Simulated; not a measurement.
## Charge state 0 of V_O in ThSiO4 (I4_1/amd)

Wanted: the geometry of V_O at charge 0 in ThSiO4 (I4_1/amd), and the states that it brings. We take a cell of 96 host atoms with 1 O taken out.

Method: plane-wave PAW DFT, PBEsol; relaxation and single points of a defect supercell.

## 1. Starting point

The cell holds 95 atoms: 16 Th, 16 Si and 63 O. Cell: a = 11.891 Å, b = 11.891 Å, c = 11.891 Å, α = 106.3°, β = 106.3°, γ = 116.0°. It derives from ThSiO4 (space group I4_1/amd). Nearest the centre at fractional (0.583, 0.672, 0.589): Si87 at 1.64 Å, Th86 at 2.36 Å, Th85 at 2.45 Å, O56 at 2.53 Å, O9 at 2.76 Å, O72 at 2.76 Å, O94 at 2.82 Å, O79 at 3.06 Å.

Known beforehand: the electronic dielectric constant, (3.70, 3.70, 3.93), and the static one, (13.49, 13.49, 12.00), computed on the host (DFPT, PBEsol).

The cell's shortest repeat is 11.9 Å.

## 2. Geometry, PBEsol

Each atom starts 0.05 Å or so off its site in a random direction: a symmetric start keeps its symmetry, and would miss off-centre moves and Jahn–Teller distortions. Forces are taken at the zone centre alone.

File q0.relax/input.yaml:

```yaml
crystal:
  lattice:
    - [-3.56516472, 3.56516472, 3.15100378]
    - [3.56516472, -3.56516472, 3.15100378]
    - [3.56516472, 3.56516472, -3.15100378]
  atoms:
    - { symbol: Th, position: [0.5, 0.5, 0.0] }
    - { symbol: Th, position: [0.25, 0.75, 0.5] }
    - { symbol: Si, position: [0.0, 0.0, 0.0] }
    - { symbol: Si, position: [0.75, 0.25, 0.5] }
    - { symbol: O, position: [0.166937, 0.344175, 0.177237] }
    - { symbol: O, position: [0.7397, 0.416937, 0.322763] }
    - { symbol: O, position: [0.094175, 0.416937, 0.677237] }
    - { symbol: O, position: [0.166937, 0.9897, 0.822763] }
    - { symbol: O, position: [0.655825, 0.833063, 0.822763] }
    - { symbol: O, position: [0.583063, 0.2603, 0.677237] }
    - { symbol: O, position: [0.583063, 0.905825, 0.322763] }
    - { symbol: O, position: [0.0103, 0.833063, 0.177237] }
  supercell: [2, 2, 2]
  defects: [{ vacancy: 88 }]
basis:
  ecutwfc: 420
  xc_grid: 2
hamiltonian:
  xc: pbesol
  pseudopotentials: { kind: paw, paw: { folder: soft_1 }, xc_functional: pbe }
kpoints:
  mp_grid: { grid: [1, 1, 1] }
scf:
  occupations: { method: fixed }
  max_iter: 100
output:
  forces: true
  charged_corrections:
    epsilon: [3.7, 3.7, 3.93]
    static_epsilon: [13.49, 13.49, 12.0]
    defect_position: [0.583469, 0.672088, 0.588619]
relax:
  f_tol: 0.02
  max_steps: 60
  random_displacement: { amplitude: 0.05, seed: 700 }
checkpoint:
  write: "../q0.relax.run"
  compress: false
  write_wavefunctions: true
  write_every: 100000
```

The run is started by

```bash
$ dft run input.yaml --threads 4 --pin off --max-ram 17899MiB --backend cpu --events-out ev --progress --plain --runs-dir out
```

Numbers of over 12 decimals in the logs are rounded to 6 here.

What it wrote:

```text
[... repeated set-up lines and file paths are left out, and long positions are rounded to six places ...]
Engine: dft, aarch64-unknown-linux-gnu
Pseudopotentials: kind: paw
Pseudopotential: Th, paw, valence charge 12, recommended cutoff 420 eV (normal), soft_1/Th.paw
Pseudopotential: Si, paw, valence charge 4, recommended cutoff 420 eV (normal), soft_1/Si.paw
Pseudopotential: O, paw, valence charge 6, recommended cutoff 420 eV (normal), soft_1/O.paw
Functional definition: PBEsol
  exchange = pbesol_x
  correlation = pbesol_c
Crystal: 95 atoms, lattice volume = 1281.617 Å³
Basis set: ecut = 420 eV, 25017 PW (Γ), exchange–correlation on 160×160×160 points (8 copies of the dense FFT grid, shifted against one another)
Bands: 412, of which v1, the nominal top of the filled ones, is band 317 counted from 1 (316 counted from 0)
Symmetry: 1 space group operations
k-points: 1
Non-local potential: Th, projectors of the file, l = 0: 3, l = 1: 2, l = 2: 2, l = 3: 3
Non-local potential: Si, projectors of the file, l = 0: 2, l = 1: 2, l = 2: 1
Non-local potential: O, projectors of the file, l = 0: 2, l = 1: 2, l = 2: 1
PAW form: soft (Blöchl's): semilocal exchange-correlation on the pseudo side does not see the compensation charge
PAW frozen core: Th, regenerated for the run's functional, and the local potential with it (the file was generated under x = pbe(κ = 0.804, μ = 0.219515), c = pbe(β = 0.066725))
PAW frozen core: Si, regenerated for the run's functional, and the local potential with it (the file was generated under x = pbe(κ = 0.804, μ = 0.219515), c = pbe(β = 0.066725))
PAW frozen core: O, regenerated for the run's functional, and the local potential with it (the file was generated under x = pbe(κ = 0.804, μ = 0.219515), c = pbe(β = 0.066725))
PAW one-centre angular grid: Th, 590 points (default); XC on 64 Gauss nodes
PAW one-centre angular grid: Si, 110 points (default); XC on 64 Gauss nodes
PAW one-centre angular grid: O, 110 points (default); XC on 64 Gauss nodes
Initial density: superposition of atomic densities (chi_scale 0.1, normalization cell, long waves kept (reshape's long-wave potential 0.16 eV rms))
Initial wavefunctions: pseudopotential atomic-orbital guess
Functional: x = pbesol(κ = 0.804, μ = 0.123457), c = pbesol(β = 0.046)
SCF iter   1: F=—  HF=-254447.356135 eV  |F-HF|=—  |Δ(HF+E_count)|=         —  Δρ=6.51e-2  dr2=9.34e1  ethr=3.10e-3  ⟨swp⟩=4.0  Hψ=1321  notcnv=0  defer=91
preconditioner: auto → Resta (q_TF=auto, 2.426 Å⁻¹)  ε∞=5.6  [insulator: Δε(μ)=1.574 eV  Ē_g=11.884 eV  n_scr=312 (ndim 8)  ℏωp=25.4 eV  f_vac=0.000  ε∞_Penn≈5.6]
SCF iter   2: F=—  HF=-254427.647266 eV  |F-HF|=—  |Δ(HF+E_count)|=    1.97e1  Δρ=3.49e-2  dr2=2.45e1  ethr=3.10e-3  ⟨swp⟩=5.0  Hψ=766  notcnv=0  defer=88
SCF iter   3: F=—  HF=-254422.130969 eV  |F-HF|=—  |Δ(HF+E_count)|=    5.52e0  Δρ=1.15e-2  dr2=2.17e0  ethr=3.10e-3  ⟨swp⟩=8.0  Hψ=575  notcnv=0  defer=87
SCF iter   4: F=—  HF=-254421.877202 eV  |F-HF|=—  |Δ(HF+E_count)|=   2.54e-1  Δρ=5.23e-3  dr2=3.27e-1  ethr=3.43e-4  ⟨swp⟩=4.0  Hψ=1050  notcnv=0  defer=89
SCF iter   5: F=—  HF=-254421.910733 eV  |F-HF|=—  |Δ(HF+E_count)|=   3.35e-2  Δρ=1.38e-3  dr2=3.66e-2  ethr=5.16e-5  ⟨swp⟩=5.0  Hψ=619  notcnv=0  defer=93
SCF iter   6: F=—  HF=-254421.927941 eV  |F-HF|=—  |Δ(HF+E_count)|=   1.72e-2  Δρ=6.47e-4  dr2=4.91e-3  ethr=5.77e-6  ⟨swp⟩=3.0  Hψ=587  notcnv=0  defer=93
SCF iter   7: F=—  HF=-254421.932231 eV  |F-HF|=—  |Δ(HF+E_count)|=   4.29e-3  Δρ=4.21e-4  dr2=1.80e-3  ethr=7.74e-7  ⟨swp⟩=2.0  Hψ=715  notcnv=0  defer=93
SCF iter   8: F=—  HF=-254421.932125 eV  |F-HF|=—  |Δ(HF+E_count)|=   1.05e-4  Δρ=6.23e-5  dr2=5.72e-5  ethr=2.84e-7  ⟨swp⟩=2.0  Hψ=602  notcnv=0  defer=93
SCF iter   9: F=-254421.932197 eV  HF=-254421.932196 eV  |F-HF|=1.70e-6  |Δ(HF+E_count)|=   7.01e-5  Δρ=2.33e-5  dr2=6.54e-6  ethr=1.58e-9  ⟨swp⟩=6.0  Hψ=1353  notcnv=0
SCF 1 converged in 9 iterations: F = -254421.932197 eV  dr2 = 6.54e-6
  greatest PAW one-centre occupation: 0.981 electrons in one spin orbital (limit 2), on the Th atom at site 36 (counted from 0), in its partial waves of l = 0
relax step   1: F+E_penalty+E_count = -254421.93219724 eV  Δ(F+E_penalty+E_count) = +0.000e0 eV  max|allowed force component| = 3.177e0 eV/Å  Δτ_max = 0.0000 Å  (9 SCF iters, dr2 threshold 1.00e-5 eV, accepted)
[... the SCF cycles and remarks between the steps are left out from here to the last step ...]
relax step   2: F+E_penalty+E_count = -254422.84967331 eV  Δ(F+E_penalty+E_count) = -9.175e-1 eV  max|allowed force component| = 2.386e0 eV/Å  Δτ_max = 0.1932 Å  (7 SCF iters, dr2 threshold 1.00e-4 eV, accepted)
relax step   3: F+E_penalty+E_count = -254424.40366587 eV  Δ(F+E_penalty+E_count) = -1.554e0 eV  max|allowed force component| = 5.883e-1 eV/Å  Δτ_max = 0.1273 Å  (6 SCF iters, dr2 threshold 1.00e-4 eV, accepted)
relax step   4: F+E_penalty+E_count = -254424.46370401 eV  Δ(F+E_penalty+E_count) = -6.004e-2 eV  max|allowed force component| = 1.473e-1 eV/Å  Δτ_max = 0.1081 Å  (5 SCF iters, dr2 threshold 2.16e-5 eV, accepted)
relax step   5: F+E_penalty+E_count = -254424.47062275 eV  Δ(F+E_penalty+E_count) = -6.919e-3 eV  max|allowed force component| = 6.621e-2 eV/Å  Δτ_max = 0.0346 Å  (5 SCF iters, dr2 threshold 1.36e-6 eV, accepted)
SCF iter   1: F=—  HF=-254424.469387 eV  |F-HF|=—  |Δ(HF+E_count)|=         —  Δρ=3.53e-4  dr2=1.12e-3  ethr=1.47e-6  ⟨swp⟩=5.0  Hψ=816  notcnv=0  defer=93
SCF iter   2: F=—  HF=-254424.469201 eV  |F-HF|=—  |Δ(HF+E_count)|=   1.86e-4  Δρ=1.97e-4  dr2=3.53e-4  ethr=1.77e-7  ⟨swp⟩=2.0  Hψ=563  notcnv=0  defer=90
SCF iter   3: F=—  HF=-254424.469153 eV  |F-HF|=—  |Δ(HF+E_count)|=   4.81e-5  Δρ=8.40e-5  dr2=6.87e-5  ethr=5.57e-8  ⟨swp⟩=2.0  Hψ=594  notcnv=0  defer=85
SCF iter   4: F=—  HF=-254424.471784 eV  |F-HF|=—  |Δ(HF+E_count)|=   2.63e-3  Δρ=1.57e-5  dr2=2.52e-6  ethr=1.08e-8  ⟨swp⟩=2.0  Hψ=606  notcnv=0  defer=84
SCF iter   5: F=—  HF=-254424.471784 eV  |F-HF|=—  |Δ(HF+E_count)|=   9.31e-7  Δρ=4.18e-6  dr2=2.51e-7  ethr=3.98e-10  ⟨swp⟩=2.0  Hψ=571  notcnv=0  defer=84
SCF iter   6: F=-254424.471785 eV  HF=-254424.471785 eV  |F-HF|=2.35e-8  |Δ(HF+E_count)|=   1.00e-7  Δρ=2.36e-6  dr2=5.89e-8  ethr=1.58e-11  ⟨swp⟩=4.0  Hψ=1240  notcnv=0
SCF 6 converged in 6 iterations: F = -254424.471785 eV  dr2 = 5.89e-8
relax step   6: F+E_penalty+E_count = -254424.47178451 eV  Δ(F+E_penalty+E_count) = -1.162e-3 eV  max|allowed force component| = 1.252e-2 eV/Å  Δτ_max = 0.0091 Å  (6 SCF iters, accepted)
NSCF: frozen V_eff on 1 k-points
the band table was solved once a step of the walk had ended and its energy, with any forces and stress, was formed, with the checks that follow a solve (1872 applications of the Hamiltonian). They found nothing against the state; [...]
SCF converged after 6 iterations
Free energy (F): -254424.471785 eV
Harris-Foulkes:  -254424.471785 eV  (|F-HF|=2.35e-8)
Internal energy: -254424.471785 eV  (E = F + TS)
E sigma→0 (E₀):  -254424.471785 eV
Fermi energy:    9.337558 eV
--- Per-component energies (eV) ---
  E_band       = -834.450123
  E_kinetic    = 15007.493742
  E_local      = -30547.115197  (includes V_loc(G=0)·N_el)
  E_nonlocal   = 6065.658698
  E_hartree    = 10798.421322
  E_xc         = -14901.651043
  E_vxc        = -9412.025900  (∫ρ·V_xc dr)
  E_paw        = -204629.087342  (= ΣΔE_a)
  E_vpaw       = -3545.340469  (= ΣTr[D̂ρ^β])
  E_aug_tail   = 0.049452  (compensation charges beyond the density's cutoff)
  E_ewald      = -36223.163234
  E_core_change = 4.921818  (= ΣΔE_core)
  E_smearing   = -0.000000  (= −TS)
  E_closure    = 0.000000  (closes the sum)
  Σ components = -254424.471785   (vs F -254424.471785, Δ=0.00e0)
--- Forces (eV/Å), atoms counted from 1 ---
  atom   1  Th     0.00025038    -0.00049622     0.00001132
  atom   2  Th     0.00041366    -0.00191772     0.00065453
  [... 6 atoms left out ...]
  atom   9  O      0.00232507     0.00313342     0.00409424
  [... 32 atoms left out ...]
  atom  42  O     -0.00082146     0.00024111     0.00155062
  [... 13 atoms left out ...]
  atom  56  O      0.00549682     0.00097871    -0.00745968
  [... 15 atoms left out ...]
  atom  72  O      0.00132243    -0.00251825     0.00490714
  [... 6 atoms left out ...]
  atom  79  O     -0.00048727     0.00357166    -0.00223366
  [... 5 atoms left out ...]
  atom  85  Th    -0.00100932     0.00180299     0.01015049
  atom  86  Th     0.00164898     0.00012685     0.00174985
  atom  87  Si    -0.01251773    -0.00044041    -0.00636834
  [... 2 atoms left out ...]
  atom  90  O     -0.00094005    -0.00069629     0.00132448
  [... 3 atoms left out ...]
  atom  94  O     -0.00560775    -0.00088279    -0.00074223
  [... 1 atom left out ...]
  max |Σ_I F_I| component: 2.44e-5 eV/Å
--- Band table (eV) ---
  k-point 0: bands = ["-29.1544", "-29.0023", "-28.9894", "-28.9843", [... 404 left out ...] "13.6830", "13.6920", "13.7063", "13.7073"]
--- Relaxed structure (6 steps of the walk, 6 accepted, 0 SCFs on fresh bases) ---
  F+E_penalty+E_count = -254424.47178451 eV   max|allowed force component| = 1.252e-2 eV/Å
  atoms:
    - { symbol: Th, position: [0.249583, 0.250169, 0.000579] }
    - { symbol: Th, position: [0.126837, 0.375689, 0.252312] }
    [... 6 atoms left out ...]
    - { symbol: O, position: [0.328663, 0.419565, 0.413936] }
    [... 32 atoms left out ...]
    - { symbol: O, position: [0.371244, 0.708207, 0.660894] }
    [... 13 atoms left out ...]
    - { symbol: O, position: [0.584842, 0.500375, 0.415666] }
    [... 15 atoms left out ...]
    - { symbol: O, position: [0.505776, 0.419571, 0.591076] }
    [... 6 atoms left out ...]
    - { symbol: O, position: [0.547485, 0.710299, 0.341908] }
    [... 5 atoms left out ...]
    - { symbol: Th, position: [0.750990, 0.748412, 0.497568] }
    - { symbol: Th, position: [0.624079, 0.876219, 0.752342] }
    - { symbol: Si, position: [0.507232, 0.520957, 0.513889] }
    [... 2 atoms left out ...]
    - { symbol: O, position: [0.547506, 0.708188, 0.837143] }
    [... 3 atoms left out ...]
    - { symbol: O, position: [0.787005, 0.947545, 0.660770] }
    [... 1 atom left out ...]
```

The job ended after 77 s (4 threads of Arm Neoverse V1, shared host; peak memory 1.9 GiB; 4.9 min of CPU time).

Step by step:

```csv
step,energy less that of the first step (eV),largest force component (eV/Å)
1,0.0000,3.1769
2,-0.9175,2.3863
3,-2.4715,0.5883
4,-2.5315,0.1473
5,-2.5384,0.0662
6,-2.5396,0.0125
```

The atoms that moved most (Å, from the sites as typed, ahead of the random displacement, the mean shift of all atoms taken out):

```csv
atom,dx,dy,dz,length
Si87,0.192,0.000,0.091,0.212
O94,-0.015,0.000,-0.057,0.059
O56,0.055,0.000,0.018,0.058
Th13,-0.014,0.000,0.049,0.051
Th85,-0.041,0.000,0.013,0.043
O66,-0.032,0.002,-0.025,0.040
O19,-0.031,-0.002,-0.025,0.040
Si64,-0.029,0.000,-0.026,0.039
```

The largest force component ends at 0.0125 eV/Å, within the tolerance of 0.02 eV/Å. The energy fell by 2.54 eV, counted from the randomly displaced start.

Neighbours of the ideal centre at the end:

```csv
atom,distance (Å)
Si87,1.436
Th86,2.389
O56,2.467
Th85,2.479
O9,2.738
O72,2.739
O94,2.762
O79,3.035
O89,3.036
O42,3.042
O90,3.043
```

## 3. Levels and charges at this geometry

The energy is taken again at one point at (¼, ¼, ¼), on the same structure. This run also reports how far each state near the gap is spread.

The sampling is now one point at (¼, ¼, ¼).

File q0.semi/input.yaml:

```yaml
crystal:
  checkpoint: "../q0.relax.run"
  host: checkpoint
basis:
  ecutwfc: 420
  xc_grid: 2
hamiltonian:
  xc: pbesol
  pseudopotentials: { kind: paw, paw: { folder: soft_1 }, xc_functional: pbe }
kpoints:
  mp_grid: { grid: [1, 1, 1], shift: [0.25, 0.25, 0.25] }
scf:
  occupations: { method: fermi_dirac, width: 0.01 }
  max_iter: 100
output:
  forces: true
  charged_corrections:
    epsilon: [3.7, 3.7, 3.93]
    static_epsilon: [13.49, 13.49, 12.0]
    defect_position: [0.583469, 0.672088, 0.588619]
  eigenvalues: true
  eigenstates: { localisation: true }
  populations: true
checkpoint:
  read: "../q0.relax.run"
  write: "../q0.semi.run"
  compress: false
  write_wavefunctions: false
  write_every: 100000
```

What it wrote:

```text
[...]
crystal.checkpoint: the structure is that of <dir>, a `relax` run, at its step 6: its result, under pbesol at a charge of 0 e; 95 atoms read, 0 with a starting moment; crystal.structure_sha256 for this input is
Th: projections on atomic orbitals take those of the free atom [Xe 4f14 5d10] 5f0 6s2 6p6 6d2 7s2, of charge +0.00 (hamiltonian.pseudopotentials.projection_atoms); [...]
[...]
Crystal: 95 atoms, lattice volume = 1281.617 Å³
Basis set: ecut = 420 eV, 25017 PW (Γ), exchange–correlation on 160×160×160 points (8 copies of the dense FFT grid, shifted against one another)
Bands: 412, of which v1, the nominal top of the filled ones, is band 317 counted from 1 (316 counted from 0)
[... 1 set-up line as in the run before ...]
[...]
k-points: 1
[...]
Stability of the state it starts from, as read at its close in the unpolarized treatment: not read negative (Ritz values of 1 − χ₀K, real part plus size of imaginary part, from 1.0 to 1.3, by its mixing steps under no symmetry)
[...]
iter 1 solved again at ethr=4.32e-7 eV; its pass at ethr=3.10e-3 eV (dr2=2.74e-3 eV) is discarded
[...]
SCF iter   6: F=-254424.717190 eV  HF=-254424.717190 eV  |F-HF|=7.22e-9  |Δ(HF+E_count)|=   1.28e-7  Δρ=1.84e-6  dr2=4.58e-8  ethr=1.58e-11  ⟨swp⟩=7.0  Hψ=1902  notcnv=0
SCF 1 converged in 6 iterations: F = -254424.717190 eV  dr2 = 4.58e-8
[...]
SCF converged after 6 iterations
Free energy (F): -254424.717190 eV
[...]
Internal energy: -254424.717190 eV  (E = F + TS)
E sigma→0 (E₀):  -254424.717190 eV
Fermi energy:    10.950493 eV
[...]
--- Forces (eV/Å), atoms counted from 1 ---
  atom   1  Th     0.00229841    -0.00173520     0.00061590
  atom   2  Th     0.00192222     0.00718355     0.00589661
  [... 6 atoms left out ...]
  atom   9  O     -0.00501726    -0.01090998    -0.02519229
  [... 32 atoms left out ...]
  atom  42  O     -0.00048021    -0.00772763     0.01470942
  [... 13 atoms left out ...]
  atom  56  O     -0.01745843     0.00096463    -0.01639507
  [... 15 atoms left out ...]
  atom  72  O     -0.00602831     0.01155385    -0.02442040
  [... 6 atoms left out ...]
  atom  79  O     -0.00490096     0.00301129     0.01948634
  [... 5 atoms left out ...]
  atom  85  Th     0.00698664     0.00182952    -0.00106648
  atom  86  Th    -0.00146369     0.00011001     0.02321217
  atom  87  Si     0.01262315    -0.00045923     0.03900904
  [... 1 atom left out ...]
  atom  89  O     -0.00494000    -0.00276760     0.01921055
  [... 4 atoms left out ...]
  atom  94  O     -0.00418981    -0.00089638    -0.00853228
  [... 1 atom left out ...]
  max |Σ_I F_I| component: 1.47e-4 eV/Å
--- Band table (eV) ---
[...]
--- Löwdin populations: 95 sites ---
  site symbol       q [e]
     0     Th     10.8142
     1     Th     10.8243
  [... 6 atoms left out ...]
     8      O      6.5898
  [... 32 atoms left out ...]
    41      O      6.6126
  [... 13 atoms left out ...]
    55      O      6.5879
  [... 15 atoms left out ...]
    71      O      6.5899
  [... 6 atoms left out ...]
    78      O      6.6157
  [... 5 atoms left out ...]
    84     Th     10.9157
    85     Th     10.8684
    86     Si      3.0307
  [... 1 atom left out ...]
    88      O      6.6158
  [... 4 atoms left out ...]
    93      O      6.6170
  [... 1 atom left out ...]
  spilling = 0.007219 (of n_electrons = 634.000000)
```

It took 59 s on 4 threads; peak memory 2.8 GiB.

Reading the cycles: dr2 is the Hartree energy of the density residual (eV), the measure of convergence; HF is the Harris–Foulkes estimate of the energy, which meets the free energy F at convergence.

Under PBEsol at one point at (¼, ¼, ¼) the largest force component on this structure is 0.04 eV/Å.

From eigenstates.tsv, first k-point; energies on the run's zero. The participation number counts the atoms that a state is spread over, of 95; bands count from 0.

```csv
spin,band,energy (eV),occupation,participation,largest share on,share
both,311,7.211,2.00,17.3,O9,0.14
both,312,7.290,2.00,41.8,O45,0.05
both,313,7.319,2.00,40.2,O32,0.06
both,314,7.326,2.00,42.5,O20,0.05
both,315,7.346,2.00,25.3,O56,0.11
both,316,9.400,2.00,4.3,Si87,0.45
both,317,12.502,0.00,5.7,Th86,0.38
both,318,12.534,0.00,6.9,Th86,0.30
both,319,12.693,0.00,10.2,Th86,0.26
both,320,12.717,0.00,20.7,Th50,0.11
both,321,12.722,0.00,23.4,Th50,0.08
```

Under PBEsol at one point at (¼, ¼, ¼), the highest filled state is spread over 4 of 95 atoms, and the lowest empty one, 3.10 eV above it, is spread over 6 of 95 atoms.

Valence electrons by atom (Löwdin), nearest atoms first, with the excess over far atoms of the same element, which can also hold differences between inequivalent host sites (the log counts sites from 0):

```csv
atom,distance from the centre (Å),electrons,excess
Si87,1.44,3.031,0.609
Th86,2.39,10.868,0.056
O56,2.47,6.588,-0.032
Th85,2.48,10.916,0.103
O9,2.74,6.590,-0.030
O72,2.74,6.590,-0.030
O94,2.76,6.617,-0.003
O79,3.03,6.616,-0.004
```

From the caveats of place-levels on the PBEsol run of this state at one point at (¼, ¼, ¼), each cut to its opening words:

- charge 0: its displacements don't fall off away from the defect: farther atoms stand 0.013 Å off the host's places

## 4. What came out

| Item | Value |
| --- | --- |
| charge | 0 |
| total moment | none, the run has no spin polarisation |
| energy gained in the first finished relaxation of this state as set up | 2.54 eV, from the randomly displaced start |
| largest displacement from the ideal sites | 0.21 Å |
| atoms nearest to the centre | Si 1.44, Th 2.39, O 2.47, Th 2.48, O 2.74, O 2.74, O 2.76 Å |
| highest filled state at the first k-point | spread over 4 of 95 atoms |
| lowest empty state at the first k-point | 3.10 eV above it, spread over 6 of 95 atoms |

At charge 0 the cell relaxes by 2.54 eV from its start (a figure that depends in part on that start) in its first finished relaxation; after the last one (PBEsol) atoms stand up to 0.21 Å from the ideal sites; at the first k-point the highest filled state is spread over 4 of 95 atoms and the lowest empty one lies 3.10 eV above it. place-levels (PBEsol) holds charge 0 at 0 μB, and puts (+1/0) at 2.08 eV (no change of the lowest state) and (0/−1) at 5.00 eV above the valence top, with a gap of 4.99 eV. The energy fell by 2.540 eV from the randomly displaced start; against the sites as typed, Si87 ends farthest off, by 0.21 Å, once the mean shift is taken out. Keep in mind: one k-point off the zone centre stands for the whole zone; PBEsol makes the gap too small and tends to spread out bound carriers; spin–orbit coupling, which can matter with heavy atoms, is left out.

[Logs are printed without paths, hosts, clocks, repeated set-up lines and the standing remarks that a program may print on its own settings, such as how far it seeks lower states.]

[Hosts, paths, dates, database ids (printed as entryN), source tags and the programs' standing remarks are cut or masked in the printed files.]

[A defect's name tells the site on which it was built; relaxed atoms can leave that site.]

[For some hosts the program warned that the k-mesh of the response run may be too coarse for force constants and the static dielectric constant; such warnings are not shown here.]
